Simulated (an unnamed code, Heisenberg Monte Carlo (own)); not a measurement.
# LiVS2: the spin model worked by hand

Given the computed couplings of LiVS2, work out by hand what they imply, and check the program's own numbers.

Program: the unnamed code. Level of theory: LDA with U = 3.2 eV on V d; plane-wave spin-polarised DFT, collinear, default PAW files, exchange couplings from one run's states. Results are calculated unless marked as measured.

In doubt: couplings from runs with rigid moments are approximate, which bears on exchange couplings and what follows from them.

### Step 1. The starting structure

It takes space group P-3m1 (No. 164, trigonal). Conventional cell: a = 3.380 Å, b = 3.380 Å, c = 6.138 Å, α = 90.00°, β = 90.00°, γ = 120.00°. Nearest to Li lie 6 S at 2.54 Å. Nearest to V lie 6 S at 2.43 Å. S has 3 V at 2.43 Å and 3 Li at 2.54 Å nearest. Farther neighbours and most contacts between anions are not listed.

### Step 2. What the run gave

Contents of input.yaml:

```yaml
crystal:
  lattice:
    - [3.3803, 0.0, 0.0]
    - [-3.3803, 5.8548513448, 0.0]
    - [-1.69015, 2.9274256724, 6.1381]
  atoms:
    - { symbol: Li, position: [0.0, 0.75, 0.5] }
    - { symbol: Li, position: [0.0, 0.25, 0.5] }
    - { symbol: V, position: [0.0, 0.0, 0.0], spin: 1.7 }
    - { symbol: V, position: [0.0, 0.5, 0.0], spin: -1.7 }
    - { symbol: S, position: [0.3333333333, 0.2158333334, 0.235] }
    - { symbol: S, position: [0.3333333333, 0.7158333334, 0.235] }
    - { symbol: S, position: [0.6666666667, 0.7841666666, 0.765] }
    - { symbol: S, position: [0.6666666667, 0.2841666666, 0.765] }
magnetization:
  spin_polarized: true
kpoints:
  mp_grid: { grid: [10, 5, 10] }
  band_path:
    path:
      - [0.0, 0.0, 0.0]
      - [-0.5379098953, 0.5379098953, 0.2689549476]
      - [-0.4620901047, 0.4620901047, -0.2689549476]
      - [0.0, 0.0, -0.5]
      - [0.0, 0.0, 0.0]
      - [0.0, -0.5, -0.5]
      - [-0.5, 0.0, -0.25]
    npoints: 11
hamiltonian:
  xc: lda
  hubbard:
    sites: [{ species: V, l: d, u_eff: 3.2, starting_ns: occupation_matrices }]
scf:
  occupations: { method: fermi_dirac, width: 0.1 }
  lower_state_search: "off"
output:
  write_bands: true
  eigenstates:
    nscf_kmesh: { grid: [10, 10, 10] }
    top_band: c42
    exchange_couplings: { magnetic: [{ species: V }] }
checkpoint:
  read: ground.run
```

On the command line:

```sh
$ dft run input.yaml --threads 2 --pin off --max-ram 5120MiB --backend cpu --events-out ev --progress --plain --runs-dir out
```

Numbers of over 12 decimals in the logs are rounded to 6 here.

Log:

```text
[...]
k-point 0 ↑: bands = [... 24 lower, 7.0570, 7.1386, 8.1847, 8.2043, 8.6392, 9.5781, 10.4683, 10.8350, ... 6 higher]
  k-point 1 ↑: bands = [... 24 lower, 6.9536, 7.0657, 8.1783, 8.1978, 8.6967, 9.6239, 10.4912, 10.8564, ... 6 higher]
  k-point 2 ↑: bands = [... 24 lower, 6.7464, 7.0806, 8.1617, 8.1812, 8.7951, 9.7272, 10.5486, 10.9054, ... 6 higher]
  k-point 140 ↓: bands = [... 24 lower, 5.7465, 5.9685, 7.1951, 7.6924, 9.4677, 10.0732, 10.4166, 10.8800, ... 6 higher]
Occupation matrices written to <dir>
[key lines of the parts left out:]
SCF converged after 11 iterations
Magnetization: -0.0000 μB (28.0000 up, 28.0000 down)
Free energy (F): -9606.316137 eV
Fermi energy:    8.530294 eV
```

Wall time 5.5 min (2 threads of Arm Neoverse V2, shared host); peak memory 3 GiB.

No rotation is typed; constrained moments failed or did not fit here, and the run fell back to rigid ones.

This run about the antiferromagnetic state, at rigid moments, gave the couplings below. The convention is E = −Σ J_ij e_i·e_j over ordered pairs of unit vectors, so every pair counts twice and J > 0 favours parallel moments. The V atoms that carry the moments see the same couplings, so one of them stands for all; s is +1 for neighbours whose moment is parallel in this state and −1 for opposed ones.

```
distance (Å)  neighbours z   s  J (meV)
        3.38             2  +1     2.61
        3.38             4  -1    -3.97
        5.85             2  +1   -0.454
        5.85             4  -1    -0.32
        6.14             2  -1   -0.118
        6.76             4  +1   -0.929
        6.76             2  +1    -0.75
```

Shells beyond 6.76 Å are left out: from this cut on the running sum stays, over the next shells, within 2.5 % of the sum out to 11.7 Å, so closeness to the program's value is partly built in; the exercise shows the formula.

### Step 3. Mean-field temperature

Replace the neighbours of one spin by their thermal mean, ⟨e_j⟩ = s_j m ẑ. Since each pair enters the energy twice, the spin feels E = −h e_z with h = 2 J₀ m and J₀ = Σ z s J. A classical unit vector in this field has m = L(h/k_BT), and the Langevin function starts as L(x) ≈ x/3. A solution with m ≠ 0 first appears where 2 J₀/(3 k_BT) = 1.

| distance (Å) | z × s × J | term (meV) | running J₀ (meV) | 2 J₀/3k_B (K) |
| --- | --- | --- | --- | --- |
| 3.38 | 2 × (+1) × (2.61) | 5.22 | 5.22 | 40.4 |
| 3.38 | 4 × (-1) × (-3.97) | 15.9 | 21.1 | 163 |
| 5.85 | 2 × (+1) × (-0.454) | -0.908 | 20.2 | 156 |
| 5.85 | 4 × (-1) × (-0.32) | 1.28 | 21.5 | 166 |
| 6.14 | 2 × (-1) × (-0.118) | 0.236 | 21.7 | 168 |
| 6.76 | 4 × (+1) × (-0.929) | -3.72 | 18.0 | 139 |
| 6.76 | 2 × (+1) × (-0.75) | -1.5 | 16.5 | 128 |

With k_B = 0.08617 meV/K: T = 2 × 16.49 / (3 × 0.08617) = 128 K. The program, summing all shells, gives 127 K.

### Step 4. Energies of other orders

The energy of a collinear order is −Σ z s J a spin, with the signs s of that order. Summed by program over every pair out to 11.7 Å, against the free energies of self-consistent runs at a smearing of 0.1 eV (meV a magnetic atom, above «antiferro q=(0,1/2,1/2) +−»; q in fractions of the reciprocal vectors of the smallest cell):

| typed order | from the couplings | self-consistent | largest moment (μB) |
| --- | --- | --- | --- |
| antiferro q=(0,1/2,0) +− | 0.339 | 0.345 | 1.69 |
| ferro + | 35.1 | 25.3 | 1.76 |
| antiferro q=(0,0,1/2) +− | 35.9 | 26.1 | 1.76 |

### Step 5. Outcome

```json
{
  "J₀ from the table": "16.5 meV",
  "mean-field temperature by hand": "128 K",
  "mean-field temperature of the program": "127 K"
}
```

What this shows: The table gives J₀ = 16.5 meV and a mean-field temperature of 128 K, 0.088 % from the program's value. Summed by distance, the neighbours at 3.38 Å support the order most, with 21.1 meV. The negative terms, 3 of 7, work against the order and lower J₀ by 6.12 meV together. The couplings miss the energies of the other orders by up to 39 %; leaving out the last 1 Å of pairs moves the sums by up to 0.133 meV. Fluctuations lower the estimate: 50.4 K by Monte Carlo (own code), smoothed heat-capacity peak, against 127 K in mean field.

**Limits.** In sibling runs with other settings (the Hubbard U; 1 of 1 at rigid moments) this order is in none of them the lowest by its couplings. This exercise is set only for crystals whose listed pairs give the program's mean-field value within 4 %, so that agreement is no test of the method. Temperatures are for classical spins of fixed length. Couplings at rigid moments can miss size and sign. The cell is a database entry; whether it is the phase that this substance takes at low temperature was not checked, so the results belong to this structure alone. The program's own search for lower states was off in the run that this rests on.

[Logs and program files are shortened in this print: banners, set-up blocks, solver, clock and traceback lines can be left out without a mark of their own.]

[Logs are printed without paths, hosts, clocks, repeated set-up lines and the standing remarks that a program may print on its own settings, such as how far it seeks lower states.]

[Hosts, paths, dates, database ids (printed as entryN), source tags and the programs' standing remarks are cut or masked in the printed files.]

[Where a cell is said to come from a database of computed structures, the database is the Materials Project.]
